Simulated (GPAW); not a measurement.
**K2S: what the settings do to the optical spectrum**

Aim: to see which settings the spectrum of K2S depends on, and what each costs.

Program: GPAW 26.7.0. Level of theory: DFT, PBE, plane-wave PAW (GPAW data sets), scalar-relativistic, RPA, optical limit. Results are calculated unless marked as measured.

**1. The starting structure**

It takes space group Fm-3m (No. 225, cubic). Conventional cell: a = 7.391 Å, b = 7.391 Å, c = 7.391 Å, α = 90.00°, β = 90.00°, γ = 90.00°. Nearest to K lie 4 S at 3.20 Å. Nearest to S lie 8 K at 3.20 Å. Farther neighbours and most contacts between anions are not listed.

**2. Ground state**

The self-consistent density comes first; it also tells whether there is a gap, which decides the occupations and the need for a Drude term.

This step: DFT, PBE, plane-wave PAW (GPAW data sets), scalar-relativistic, ground state (GPAW 26.7.0).

Contents of gs.py:

```python
from ase import Atoms
from ase.dft.bandgap import bandgap
from gpaw import GPAW, PW, FermiDirac

atoms = Atoms(['K', 'K', 'S'],
              cell=[[0.000000000000, 3.695500000000, 3.695500000000],
                    [3.695500000000, 0.000000000000, 3.695500000000],
                    [3.695500000000, 3.695500000000, 0.000000000000]],
              scaled_positions=[[0.750000000000, 0.750000000000, 0.750000000000],
                                [0.250000000000, 0.250000000000, 0.250000000000],
                                [0.000000000000, 0.000000000000, 0.000000000000]],
              pbc=[True, True, True])
atoms.calc = GPAW(mode=PW(500), xc='PBE', kpts={'size': (5, 5, 5), 'gamma': True},
                  occupations=FermiDirac(0.05), maxiter=150, txt='gs.txt')
print('energy (eV)', atoms.get_potential_energy())
print('Fermi level (eV)', atoms.calc.get_fermi_level())
print('valence electrons', atoms.calc.get_number_of_electrons())
print('gap (eV)', bandgap(atoms.calc, output=None)[0])
print('direct gap (eV)', bandgap(atoms.calc, direct=True, output=None)[0])
atoms.calc.write('gs.gpw')
```

The run is started by

```
> OMP_NUM_THREADS=1 python gs.py
```

Numbers of over 12 decimals in the logs are rounded to 6 here.

Log:

```text
__  _  _
 | _ |_)|_||  |
 |__||  | ||/\| - 26.7.0

Versions:
  Python: 3.12.14
  ASE:    3.29.0
  Numpy:  2.5.5
  Scipy:  1.18.1
  Libxc:  7.0.0

Input parameters:
  mode=PW(ecut=500.0),
  kpts=MonkhorstPack(size=(5, 5, 5), gamma=True),
  maxiter=150,
  occupations=Occupations(name='fermi-dirac', width=0.05, fixmagmom=False),
  xc=XC(name='PBE')

Diagonalizing LCAO Hamiltonian
Converting LCAO to pw mode

[...]
|         12 |         3.819 |     0.000 |
|         13 |         8.889 |     0.000 |

Gap: 2.407 eV
Transition (v -> c):
  (s=0, k=6, n=11, [0.40, 0.40, -0.20]) -> (s=0, k=0, n=12, [0.00, 0.00, 0.00])
Direct/indirect transitions are different
Direct gap: 2.595 eV
Transition at: (s=0, k=0, n=11, [0.00, 0.00, 0.00])

--- standard output ---
energy (eV) -9.755826
Fermi level (eV) 2.718549
valence electrons 24.0
gap (eV) 2.407495
direct gap (eV) 2.595035
[key lines of the parts left out:]
Converged in 9 steps
Free energy:      -9.755826
dipole moment: (-23.677156, -23.677156, -23.677156)  # |e|*Ang
```

It took 8.6 s on 1 thread of Arm Neoverse V1, shared host; peak memory 0.15 GiB.

Read-outs, printed or worked out from the files:

```
energy                 : -9.756 eV
Fermi energy           : 2.719 eV
gap on the k-mesh      : 2.407 eV
direct gap on the mesh : 2.595 eV
electrons              : 24
```

There is a gap, 2.41 eV on this mesh (points off the mesh can give less), so no carriers' term is needed.

**3. Bands for the response**

At the fixed density, many empty bands are solved on the mesh of the response, since the spectrum sums over them.

This step: DFT, PBE, plane-wave PAW (GPAW data sets), scalar-relativistic, bands at fixed density (GPAW 26.7.0).

Contents of nscf.py:

```python
from ase.dft.bandgap import bandgap
from gpaw import GPAW, FermiDirac

calc = GPAW('gs.gpw').fixed_density(kpts={'size': (7, 7, 7), 'gamma': True}, nbands=90, convergence={'bands': 84},
                                    occupations=FermiDirac(0.001), txt='nscf.txt')
print('gap (eV)', bandgap(calc, output=None)[0])
print('direct gap (eV)', bandgap(calc, direct=True, output=None)[0])
print('top band over the Fermi level (eV)', min(calc.get_eigenvalues(kpt=k)[83] for k in range(len(calc.get_ibz_k_points()))) - calc.get_fermi_level())
calc.write('full.gpw', mode='all')
```

The run is started by

```
> OMP_NUM_THREADS=1 python nscf.py
```

Log:

```text
Diagonalizing LCAO Hamiltonian
Converting LCAO to pw mode
convergence criteria:
- Maximum integral of absolute [eigenst]ate change: 4e-08 eV^2 / valence electron
maximum number of iterations: 150

SCF iterations
|iter     |      energy | eigst |  dens |
|iter:   1||             | +4.02 |       |
|iter:   2||             | +2.81 |       |
|iter:   3||             | +1.80 |       |
[...]
|iter:  17||             | -7.11 |       |
|iter:  18||             | -7.31 |       |
|iter:  19||             | -7.53c|       |
SCF steps: 19
  __  _  _
 | _ |_)|_||  |
 |__||  | ||/\| - 26.7.0

Versions:
  Python: 3.12.14
  ASE:    3.29.0
  Numpy:  2.5.5
  Scipy:  1.18.1
  Libxc:  7.0.0

Input parameters:
  mode=PW(ecut=500.0),
  convergence={'bands': 84},
  gpts=array([27, 27, 27]),
  kpts=MonkhorstPack(size=(7, 7, 7), gamma=True),
  maxiter=150,
  nbands=90,
  occupations=Occupations(name='fermi-dirac', width=0.001, fixmagmom=False),
  parallel={},
  xc=XC(name='PBE')

--- standard output ---
gap (eV) 2.402769
direct gap (eV) 2.595035
top band over the Fermi level (eV) 39.276263
```

Elapsed: 2.7 min, on 1 thread; peak memory 0.24 GiB.

This step gave:

```
gap on the k-mesh : 2.403 eV
```

**4. Dielectric function, RPA**

Local fields let the induced charge screen the field inside the cell, which as a rule lowers ε, most along directions where the density is uneven.

This step: DFT, PBE, plane-wave PAW (GPAW data sets), scalar-relativistic, RPA, optical limit (GPAW 26.7.0).

Contents of df.py:

```python
from gpaw.response.df import DielectricFunction

df = DielectricFunction('full.gpw', frequencies={'type': 'nonlinear', 'domega0': 0.03, 'omega2': 8},
                        ecut=50,
                        eta=0.15,
                        nbands=84,
                        txt='df.txt')
for direction in ['x']:
    df.get_dielectric_function(xc='RPA', direction=direction, filename=f'df_{direction}.csv')
```

The run is started by

```
> OMP_NUM_THREADS=1 python df.py
```

Log:

```text
Using integrator: PointIntegrator
NonLinearFrequencyDescriptor(from 0.000 to 71.584 eV, 508 points)
Nonperiodic BCs:  [False False False]
Using integrator: PointIntegrator
NonLinearFrequencyDescriptor(from 0.000 to 71.584 eV, 508 points)
Nonperiodic BCs:  [False False False]

Calculating chi0 body with:
    Ground state adapter containing:
    Number of spins: 1
    Number of kpoints: 343
    Number of irreducible kpoints: 20
    Number of completely occupied states: 12
    Number of partially occupied states: 12

    Linear response parametrization:
    q_c: [0.0, 0.0, 0.0]
[...]
Calculating chi0 optical extensions with:
    Ground state adapter containing:
    Number of spins: 1
    Number of kpoints: 343
    Number of irreducible kpoints: 20
    Number of completely occupied states: 12
    Number of partially occupied states: 12

    Linear response parametrization:
    Number of frequency points: 508
    Planewave cutoff: 50.0
    Number of bands: 84
    Number of planewaves: 65
    Broadening (eta): 0.15
Integrating chi0 head and wings.

Symmetries of q_c:
    Direct symmetries (Uq -> q): 48
    Indirect symmetries (TUq -> q): 0
In total 48 allowed symmetries.

20 groups of equivalent kpoints. 94.169096% reduction.

Integral kind: spectral function wings
```

Wall time 19 s (1 thread); peak memory 0.32 GiB.

This step gave:

- electronic dielectric constant ε∞, mean over x, y and z (by symmetry where fewer were run): 2.832
- main peak of Im epsilon, first axis: 5.602 eV
- centre of weight of the strongest loss peak in the window: 10.14 eV

Values under the direct gap are tails of Lorentzian lines. Im ε, E ∥ x against photon energy; read off at these points:

photon energy (eV), Im ε, E ∥ x and a bar:
```
     0.00       0.00 
     0.50       0.01 
     1.00       0.02 
     1.50       0.04 
     2.00       0.07 #
     2.50       0.25 ###
     3.00       0.99 ###########
     3.50       1.16 ############
     4.00       1.68 ##################
     4.29       2.41 ##########################
     4.50       2.02 ######################
     5.00       0.72 ########
     5.50       2.62 ############################
     5.61       2.80 ##############################
     6.00       2.38 ##########################
     6.50       2.29 #########################
     7.00       1.34 ##############
     7.50       1.43 ###############
     8.00       1.56 #################
     8.50       2.22 ########################
     8.64       2.60 ############################
     9.00       2.55 ###########################
     9.50       1.37 ###############
    10.00       0.72 ########
    10.50       0.38 ####
    11.00       0.30 ###
    11.50       0.56 ######
    12.00       0.76 ########
    12.50       0.63 #######
    13.00       0.56 ######
    13.50       0.56 ######
```

The most distinct maxima of the Im ε, E ∥ x lie at 4.29, 5.61, 8.64 and 11.94 eV, the highest at 5.61 eV. 

**5. Scissors of 0.4 eV**

The gap is opened by hand; the transitions move up and the static response falls.

Edit df.py of step 4 so:

```diff
@@ -6,2 +6,3 @@
                         nbands=84,
+                        eshift=0.4,
                         txt='df.txt')
```

The run is started by

```
> OMP_NUM_THREADS=1 python df.py
```

Log:

```text
Using integrator: PointIntegrator
NonLinearFrequencyDescriptor(from 0.000 to 71.584 eV, 508 points)
Nonperiodic BCs:  [False False False]
Using integrator: PointIntegrator
NonLinearFrequencyDescriptor(from 0.000 to 71.584 eV, 508 points)
Nonperiodic BCs:  [False False False]

Calculating chi0 body with:
    Ground state adapter containing:
    Number of spins: 1
    Number of kpoints: 343
    Number of irreducible kpoints: 20
    Number of completely occupied states: 12
    Number of partially occupied states: 12

    Linear response parametrization:
    q_c: [0.0, 0.0, 0.0]
[...]
Calculating chi0 optical extensions with:
    Ground state adapter containing:
    Number of spins: 1
    Number of kpoints: 343
    Number of irreducible kpoints: 20
    Number of completely occupied states: 12
    Number of partially occupied states: 12

    Linear response parametrization:
    Number of frequency points: 508
    Planewave cutoff: 50.0
    Number of bands: 84
    Number of planewaves: 65
    Broadening (eta): 0.15
Integrating chi0 head and wings.

Symmetries of q_c:
    Direct symmetries (Uq -> q): 48
    Indirect symmetries (TUq -> q): 0
In total 48 allowed symmetries.

20 groups of equivalent kpoints. 94.169096% reduction.

Integral kind: spectral function wings
```

Run time: 19 s. Hardware: 1 thread; peak memory 0.32 GiB.

Numbers from this step:

```
electronic dielectric constant ε∞, mean over x, y and z (by symmetry where fewer were run) : 2.732
main peak of Im epsilon, first axis                                                        : 6.002 eV
centre of weight of the strongest loss peak in the window                                  : 10.56 eV
```

The Im ε has structure finer than the step of the table below, so its rows give means over 0.5 eV, whole bins alone (the curve runs from 0 to 14.0 eV). Peaks (eV: height): base run 4.29: 2.41, 5.61: 2.80, 8.64: 2.60, 11.94: 0.796; scissors of 0.4 eV 4.70: 2.43, 6.02: 2.81, 9.02: 2.61, 12.34: 0.801.

The runs together. The Im ε by photon energy; means over each step:

| photon energy (eV) | base run | scissors of 0.4 eV |
| --- | --- | --- |
| 0.5 | 0.00925 | 0.00707 |
| 1.0 | 0.0205 | 0.0153 |
| 1.5 | 0.0374 | 0.0264 |
| 2.0 | 0.0742 | 0.0449 |
| 2.5 | 0.249 | 0.0915 |
| 3.0 | 0.813 | 0.320 |
| 3.5 | 1.18 | 0.885 |
| 4.0 | 1.89 | 1.39 |
| 4.5 | 1.86 | 2.01 |
| 5.0 | 0.860 | 1.56 |
| 5.5 | 2.40 | 1.04 |
| 6.0 | 2.42 | 2.57 |
| 6.5 | 2.25 | 2.41 |
| 7.0 | 1.45 | 2.13 |
| 7.5 | 1.41 | 1.38 |
| 8.0 | 1.55 | 1.44 |
| 8.5 | 2.17 | 1.61 |
| 9.0 | 2.39 | 2.33 |
| 9.5 | 1.44 | 2.28 |
| 10.0 | 0.768 | 1.29 |
| 10.5 | 0.411 | 0.690 |
| 11.0 | 0.323 | 0.357 |
| 11.5 | 0.574 | 0.364 |
| 12.0 | 0.724 | 0.634 |
| 12.5 | 0.635 | 0.707 |
| 13.0 | 0.566 | 0.624 |
| 13.5 | 0.574 | 0.572 |

ε∞ goes from 2.83 to 2.73, the main peak goes from 5.60 to 6.00 eV and the centre of weight of the strongest loss peak goes from 10.1 to 10.6 eV, at about the same cost with the bands' step included (this step alone took 19 s, against 19 s).

**6. Scissors of 0.8 eV**

Edit df.py of step 5 so:

```diff
@@ -6,3 +6,3 @@
                         nbands=84,
-                        eshift=0.4,
+                        eshift=0.8,
                         txt='df.txt')
```

The run is started by

```
> OMP_NUM_THREADS=1 python df.py
```

Log:

```text
Using integrator: PointIntegrator
NonLinearFrequencyDescriptor(from 0.000 to 71.584 eV, 508 points)
Nonperiodic BCs:  [False False False]
Using integrator: PointIntegrator
NonLinearFrequencyDescriptor(from 0.000 to 71.584 eV, 508 points)
Nonperiodic BCs:  [False False False]

Calculating chi0 body with:
    Ground state adapter containing:
    Number of spins: 1
    Number of kpoints: 343
    Number of irreducible kpoints: 20
    Number of completely occupied states: 12
    Number of partially occupied states: 12

    Linear response parametrization:
    q_c: [0.0, 0.0, 0.0]
[...]
Calculating chi0 optical extensions with:
    Ground state adapter containing:
    Number of spins: 1
    Number of kpoints: 343
    Number of irreducible kpoints: 20
    Number of completely occupied states: 12
    Number of partially occupied states: 12

    Linear response parametrization:
    Number of frequency points: 508
    Planewave cutoff: 50.0
    Number of bands: 84
    Number of planewaves: 65
    Broadening (eta): 0.15
Integrating chi0 head and wings.

Symmetries of q_c:
    Direct symmetries (Uq -> q): 48
    Indirect symmetries (TUq -> q): 0
In total 48 allowed symmetries.

20 groups of equivalent kpoints. 94.169096% reduction.

Integral kind: spectral function wings
```

Elapsed: 19 s, on 1 thread; peak memory 0.32 GiB.

Numbers from this step:

- electronic dielectric constant ε∞, mean over x, y and z (by symmetry where fewer were run): 2.646
- main peak of Im epsilon, first axis: 6.406 eV
- centre of weight of the strongest loss peak in the window: 10.98 eV

The Im ε has structure finer than the step of the table below, so its rows give means over 0.5 eV, whole bins alone (the curve runs from 0 to 14.0 eV). Peaks (eV: height): base run 4.29: 2.41, 5.61: 2.80, 8.64: 2.60, 11.94: 0.796; scissors of 0.8 eV 5.08: 2.42, 6.39: 2.81, 9.42: 2.62, 12.75: 0.801.

The runs together. The Im ε by photon energy; means over each step:

| photon energy (eV) | base run | scissors of 0.8 eV |
| --- | --- | --- |
| 0.5 | 0.00925 | 0.00557 |
| 1.0 | 0.0205 | 0.0118 |
| 1.5 | 0.0374 | 0.0198 |
| 2.0 | 0.0742 | 0.0314 |
| 2.5 | 0.249 | 0.0523 |
| 3.0 | 0.813 | 0.116 |
| 3.5 | 1.18 | 0.431 |
| 4.0 | 1.89 | 0.929 |
| 4.5 | 1.86 | 1.56 |
| 5.0 | 0.860 | 2.12 |
| 5.5 | 2.40 | 1.26 |
| 6.0 | 2.42 | 1.35 |
| 6.5 | 2.25 | 2.60 |
| 7.0 | 1.45 | 2.42 |
| 7.5 | 1.41 | 1.97 |
| 8.0 | 1.55 | 1.36 |
| 8.5 | 2.17 | 1.47 |
| 9.0 | 2.39 | 1.69 |
| 9.5 | 1.44 | 2.47 |
| 10.0 | 0.768 | 2.10 |
| 10.5 | 0.411 | 1.15 |
| 11.0 | 0.323 | 0.621 |
| 11.5 | 0.574 | 0.321 |
| 12.0 | 0.724 | 0.415 |
| 12.5 | 0.635 | 0.692 |
| 13.0 | 0.566 | 0.680 |
| 13.5 | 0.574 | 0.608 |

ε∞ goes from 2.83 to 2.65, the main peak goes from 5.60 to 6.41 eV and the centre of weight of the strongest loss peak goes from 10.1 to 11.0 eV, at about the same cost with the bands' step included (this step alone took 19 s, against 19 s).

**7. Scissors of 1.2 eV**

Edit df.py of step 6 so:

```diff
@@ -6,3 +6,3 @@
                         nbands=84,
-                        eshift=0.8,
+                        eshift=1.2,
                         txt='df.txt')
```

The run is started by

```
> OMP_NUM_THREADS=1 python df.py
```

Log:

```text
Using integrator: PointIntegrator
NonLinearFrequencyDescriptor(from 0.000 to 71.584 eV, 508 points)
Nonperiodic BCs:  [False False False]
Using integrator: PointIntegrator
NonLinearFrequencyDescriptor(from 0.000 to 71.584 eV, 508 points)
Nonperiodic BCs:  [False False False]

Calculating chi0 body with:
    Ground state adapter containing:
    Number of spins: 1
    Number of kpoints: 343
    Number of irreducible kpoints: 20
    Number of completely occupied states: 12
    Number of partially occupied states: 12

    Linear response parametrization:
    q_c: [0.0, 0.0, 0.0]
[...]
Calculating chi0 optical extensions with:
    Ground state adapter containing:
    Number of spins: 1
    Number of kpoints: 343
    Number of irreducible kpoints: 20
    Number of completely occupied states: 12
    Number of partially occupied states: 12

    Linear response parametrization:
    Number of frequency points: 508
    Planewave cutoff: 50.0
    Number of bands: 84
    Number of planewaves: 65
    Broadening (eta): 0.15
Integrating chi0 head and wings.

Symmetries of q_c:
    Direct symmetries (Uq -> q): 48
    Indirect symmetries (TUq -> q): 0
In total 48 allowed symmetries.

20 groups of equivalent kpoints. 94.169096% reduction.

Integral kind: spectral function wings
```

It took 19 s on 1 thread; peak memory 0.32 GiB.

Numbers from this step:

* electronic dielectric constant ε∞, mean over x, y and z (by symmetry where fewer were run): 2.570
* main peak of Im epsilon, first axis: 6.804 eV

The Im ε has structure finer than the step of the table below, so its rows give means over 0.5 eV, whole bins alone (the curve runs from 0 to 14.0 eV). Peaks (eV: height): base run 4.29: 2.41, 5.61: 2.80, 8.64: 2.60, 11.94: 0.796; scissors of 1.2 eV 5.51: 2.44, 6.82: 2.81, 9.82: 2.62, 13.08: 0.804.

The runs together. The Im ε by photon energy; means over each step:

| photon energy (eV) | base run | scissors of 1.2 eV |
| --- | --- | --- |
| 0.5 | 0.00925 | 0.00449 |
| 1.0 | 0.0205 | 0.00944 |
| 1.5 | 0.0374 | 0.0154 |
| 2.0 | 0.0742 | 0.0235 |
| 2.5 | 0.249 | 0.0361 |
| 3.0 | 0.813 | 0.0604 |
| 3.5 | 1.18 | 0.153 |
| 4.0 | 1.89 | 0.578 |
| 4.5 | 1.86 | 0.969 |
| 5.0 | 0.860 | 1.68 |
| 5.5 | 2.40 | 2.19 |
| 6.0 | 2.42 | 1.01 |
| 6.5 | 2.25 | 1.73 |
| 7.0 | 1.45 | 2.56 |
| 7.5 | 1.41 | 2.41 |
| 8.0 | 1.55 | 1.80 |
| 8.5 | 2.17 | 1.38 |
| 9.0 | 2.39 | 1.50 |
| 9.5 | 1.44 | 1.83 |
| 10.0 | 0.768 | 2.55 |
| 10.5 | 0.411 | 1.88 |
| 11.0 | 0.323 | 1.03 |
| 11.5 | 0.574 | 0.555 |
| 12.0 | 0.724 | 0.306 |
| 12.5 | 0.635 | 0.470 |
| 13.0 | 0.566 | 0.735 |
| 13.5 | 0.574 | 0.660 |

ε∞ goes from 2.83 to 2.57 and the main peak goes from 5.60 to 6.80 eV, at about the same cost with the bands' step included (this step alone took 19 s, against 19 s).

**8. Scissors of 1.6 eV**

Edit df.py of step 7 so:

```diff
@@ -6,3 +6,3 @@
                         nbands=84,
-                        eshift=1.2,
+                        eshift=1.6,
                         txt='df.txt')
```

The run is started by

```
> OMP_NUM_THREADS=1 python df.py
```

Log:

```text
Using integrator: PointIntegrator
NonLinearFrequencyDescriptor(from 0.000 to 71.584 eV, 508 points)
Nonperiodic BCs:  [False False False]
Using integrator: PointIntegrator
NonLinearFrequencyDescriptor(from 0.000 to 71.584 eV, 508 points)
Nonperiodic BCs:  [False False False]

Calculating chi0 body with:
    Ground state adapter containing:
    Number of spins: 1
    Number of kpoints: 343
    Number of irreducible kpoints: 20
    Number of completely occupied states: 12
    Number of partially occupied states: 12

    Linear response parametrization:
    q_c: [0.0, 0.0, 0.0]
[...]
Calculating chi0 optical extensions with:
    Ground state adapter containing:
    Number of spins: 1
    Number of kpoints: 343
    Number of irreducible kpoints: 20
    Number of completely occupied states: 12
    Number of partially occupied states: 12

    Linear response parametrization:
    Number of frequency points: 508
    Planewave cutoff: 50.0
    Number of bands: 84
    Number of planewaves: 65
    Broadening (eta): 0.15
Integrating chi0 head and wings.

Symmetries of q_c:
    Direct symmetries (Uq -> q): 48
    Indirect symmetries (TUq -> q): 0
In total 48 allowed symmetries.

20 groups of equivalent kpoints. 94.169096% reduction.

Integral kind: spectral function wings
```

Run time: 19 s. Hardware: 1 thread; peak memory 0.32 GiB.

Read-outs, printed or worked out from the files:

| Property | Result |
| --- | --- |
| electronic dielectric constant ε∞, mean over x, y and z (by symmetry where fewer were run) | 2.502 |
| main peak of Im epsilon, first axis | 7.204 eV |

[end of part 1 of 2]

[Machine, clock and banner lines and Python warnings are left out of the logs.]

[Logs are printed without paths, hosts, clocks, repeated set-up lines and the standing remarks that a program may print on its own settings, such as how far it seeks lower states.]

[Hosts, paths, dates, database ids (printed as entryN), source tags and the programs' standing remarks are cut or masked in the printed files.]
